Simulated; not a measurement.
# Dielectric function and optical constants of CSeS (model structure), part 3 of 3

Wanted: where CSeS (model structure) starts to absorb, how strongly, and its refractive index. The structure is a model built here, which may or may not match a known phase. It was built so: 2 of the 4 S atoms of the cell replaced by Se in the Cmce structure of CS2.

DFT, PBE, plane-wave PAW, default files, scalar-relativistic, independent-particle optical response without local fields.

So far, electronic dielectric constant ε∞, mean over x, y and z (by symmetry where fewer were run): step 4 (spectrum) 4.09.

## Step 5: Static response with local fields

Perturbation theory gives the static response with local fields and the functional's kernel, and it needs no empty bands.

This step: DFT, PBE, plane-wave PAW, default files, scalar-relativistic, static field response by perturbation theory with local fields.

The input, input.yaml:

```yaml
crystal:
  lattice:
    - [3.6073808748, -3.166346873, 0.0]
    - [3.6073808748, 3.166346873, 0.0]
    - [0.0, 0.0, 10.135520962]
  atoms:
    - { symbol: Se, position: [0.1738071974, 0.8261928026, 0.3735269694] }
    - { symbol: Se, position: [0.3261928026, 0.6738071974, 0.8735269694] }
    - { symbol: S, position: [0.8468921414, 0.1531078586, 0.6227803012] }
    - { symbol: S, position: [0.6531078586, 0.3468921414, 0.1227803012] }
    - { symbol: C, position: [0.4969696847, 0.5030303153, 0.0036927293] }
    - { symbol: C, position: [0.0030303153, -0.0030303153, 0.5036927293] }
kpoints:
  mp_grid: { grid: [5, 5, 3] }
scf:
  occupations: { method: fixed }
hamiltonian:
  xc: pbe
  pseudopotentials: { kind: paw }
dielectric: {}
```

Run with:

```bash
> dft run input.yaml --threads 2 --pin off --max-ram 5120MiB --backend cpu --events-out ev --progress --plain --runs-dir out
```

Numbers of over 12 decimals in the logs are rounded to 6 here.

Log:

```text
[...]
Crystal: 6 atoms, lattice volume = 231.540 Å³
Basis set: ecut = 420 eV, 4463 PW (Γ), exchange–correlation on 72×72×144 points (8 copies of the dense FFT grid, shifted against one another)
Bands: 32, of which v1, the nominal top of the filled ones, is band 26 counted from 1 (25 counted from 0)
Symmetry: 4 space group operations
k-points: 38 of 75 (irreducible under 1 space group operation, time reversal used)
[...]
SCF iter   1: F=—  HF=-13241.333435 eV  |F-HF|=—  |Δ(HF+E_count)|=         —  Δρ=2.93e-3  dr2=3.27e-2  ethr=1.77e-3  ⟨swp⟩=5.0  Hψ=4564  notcnv=0  defer=136
[...]
SCF iter  10: F=-13241.324894 eV  HF=-13241.324894 eV  |F-HF|=7.09e-11  |Δ(HF+E_count)|=  3.37e-10  Δρ=1.45e-7  dr2=7.70e-11  ethr=1.00e-12  ⟨swp⟩=10.4  Hψ=4970  notcnv=0
SCF 1 converged in 10 iterations: F = -13241.324894 eV  dr2 = 7.70e-11
[...]
DFPT response loops at Γ: preconditioner auto → none (the input reference at scf.mixing.eps_inf says where Resta's filter doesn't serve); β = 0.50; Broyden in place of MSR1
── the response to a field inside a basis, on 6×6×4 k-points: an SCF that follows is theirs, and a resumed run solves both again ──
Bands: 27, of which v1, the nominal top of the filled ones, is band 26 counted from 1 (25 counted from 0)
k-points: 24 of 144 (time reversal used)
[...]
Eigensolver: Dense (24 Hₖ)
SCF iter   1: F=—  HF=-13241.302867 eV  |F-HF|=—  |Δ(HF+E_count)|=         —  Δρ=1.17e-4  dr2=8.08e-6  ethr=1.00e-1
[...]
SCF iter   4: F=-13241.302881 eV  HF=-13241.302881 eV  |F-HF|=1.24e-8  |Δ(HF+E_count)|=   1.24e-7  Δρ=2.70e-6  dr2=2.34e-8  ethr=2.25e-9
SCF 1 converged in 4 iterations: F = -13241.302881 eV  dr2 = 2.34e-8
[...]
SCF converged after 10 iterations
Free energy (F): -13241.324894 eV
[...]
Internal energy: -13241.324894 eV  (E = F + TS)
E sigma→0 (E₀):  -13241.324894 eV
Fermi energy:    -0.724225 eV
[...]
--- Band table (eV; the first three rows and the last of 38) ---
  k-point 0: bands = [... 22 lower, -1.1973, -1.0620, -0.9546, -0.7977, 2.3394, 2.3405, 2.7915, 2.8860, ... 2 higher]
  k-point 1: bands = [... 22 lower, -1.1331, -1.0110, -0.9996, -0.8679, 2.4547, 2.4550, 2.6796, 2.7302, ... 2 higher]
  k-point 2: bands = [... 22 lower, -1.1090, -1.0614, -0.9243, -0.8372, 2.3512, 2.3849, 2.6964, 2.7811, ... 2 higher]
  k-point 37: bands = [... 22 lower, -1.1434, -1.0068, -0.9500, -0.8352, 2.3844, 2.5127, 2.5744, 2.7813, ... 2 higher]
--- Dielectric response (ions clamped): 3 representative field directions + reference, inside a basis on a mesh of 144 k-points (Σ response iterations 18) ---
  ε∞ (high-frequency dielectric tensor):
        2.017691    -0.000000    -0.000000
       -0.000000     2.459494     0.000000
       -0.000000     0.000000     3.255059
  Born effective charges Z* (e; rows j = field, columns β = displacement):
    site 0:
         0.19390    0.00000    0.00000
         0.00000   -0.22758   -0.47624
         0.00000   -0.80018   -0.85316
    site 1:
         0.19390   -0.00000    0.00000
        -0.00000   -0.22758    0.47624
        -0.00000    0.80018   -0.85316
    site 2:
         0.18363    0.00000    0.00000
         0.00000   -0.38848   -0.66978
         0.00000   -1.07310   -1.22431
    site 3:
         0.18363   -0.00000    0.00000
        -0.00000   -0.38848    0.66978
        -0.00000    1.07310   -1.22431
    site 4:
        -0.37753    0.00000   -0.00000
         0.00000    0.61605   -1.25137
         0.00000   -2.00422    2.07748
    site 5:
        -0.37753   -0.00000   -0.00000
        -0.00000    0.61605    1.25137
        -0.00000    2.00422    2.07748
  Z* charge neutrality: 4.186e-3 e pre-enforcement
  solved inside a basis spanned on kpoints, on 6×6×4 k-points, its susceptibility summed on 10×10×4: ε∞ is read to err by 1.5e-2, Z* by 1.8e-2 e (field_mesh: kpoints solves on kpoints); Z* is corrected for what the basis lacks
```

Wall time 2 min (2 threads of Arm Neoverse V2, shared host); peak memory 1.7 GiB.

This step gave:

- electronic dielectric constant ε∞, mean over x, y and z (by symmetry where fewer were run): 2.577

ε∞ with local fields:

```
2.02 0.00 0.00
0.00 2.46 0.00
0.00 0.00 3.26
```

Diagonal elements. Born, by row:

```
atom  Z*xx (e)  Z*yy (e)  Z*zz (e)
 Se1     0.194    -0.228    -0.853
 Se2     0.194    -0.228    -0.853
  S3     0.184    -0.388    -1.224
  S4     0.184    -0.388    -1.224
  C5    -0.378     0.616     2.077
  C6    -0.378     0.616     2.077
```

The principal values of the ε∞ with local fields are 2.02, 2.46 and 3.26.

## Step 6: Summary of results

```json
{"gap on the path": "2.94 eV", "least direct gap on the path": "2.94 eV", "electronic dielectric constant ε∞, mean over x, y and z (by symmetry where fewer were run) (independent particles)": "4.09", "absorption onset, first axis (α over 10⁴ cm⁻¹, or the direct gap if that lies higher)": "2.96 eV", "main peak of Im epsilon, first axis": "9.64 eV", "centre of weight of the strongest loss peak in the window, first axis": "18.2 eV", "photocurrent from vertical transitions in a film 500 nm thick on a perfect mirror (two passes), AM1.5G, no front reflection, all carriers collected": "1.83 mA/cm²", "electronic dielectric constant ε∞, mean over x, y and z (by symmetry where fewer were run) (static response with local fields)": "2.58"}
```

At this level (PBE, independent particles) CSeS has a mean ε∞ = 4.09 (2.58 with local fields) and n = 1.53 at 1550 nm (E ∥ x); absorption sets in near 3.0 eV, and Im ε peaks at 9.6 eV (E ∥ x). The cell grew by 26.1 % in volume. The gap on the path is direct, 2.94 eV. Absorption passes 10⁴ cm⁻¹ from the direct gap on, 2.96 eV, inside the visible range. The strongest loss structure up to 30 eV has its centre of weight at 18.2 eV; a free-electron gas of the 29.5 electrons in the f-sum would put its plasmon at 13.3 eV. Distinct maxima of Im ε, read by a parabola through the highest points, lie at 8.57 eV (2.8), 9.64 eV (6.6), 9.92 eV (6.4) and 11.07 eV (2.9) for E ∥ x. The f-sum over the summed bands holds 29.5 of the cell's 52 electrons outside the frozen cores. Up to 30 eV the strength has a mean oscillator energy of 11.1 eV, close to the main peak. Through 1 µm of it, D65 light comes out faintly yellow-green (x = 0.328, y = 0.354; 74 % transmitted). A larger true gap would move the edge to shorter wavelengths and change the colour. In the base spectrum excitons and phonon-assisted transitions are missing, and so are local fields; PBE gaps are as a rule too small, which pulls the onset down and ε∞ up. In the base run ε includes the program's bounded estimate of what the bands above those summed add. The cell grew by 26 % in the relaxation, which can come from the guessed start or, where layers or molecules are weakly bound, from the missing dispersion term; a larger cell lowers ε.

[Logs are printed without paths, hosts, clocks, repeated set-up lines and the standing remarks that a program may print on its own settings, such as how far it seeks lower states.]

[Hosts, paths, dates, database ids (printed as entryN), source tags and the programs' standing remarks are cut or masked in the printed files.]
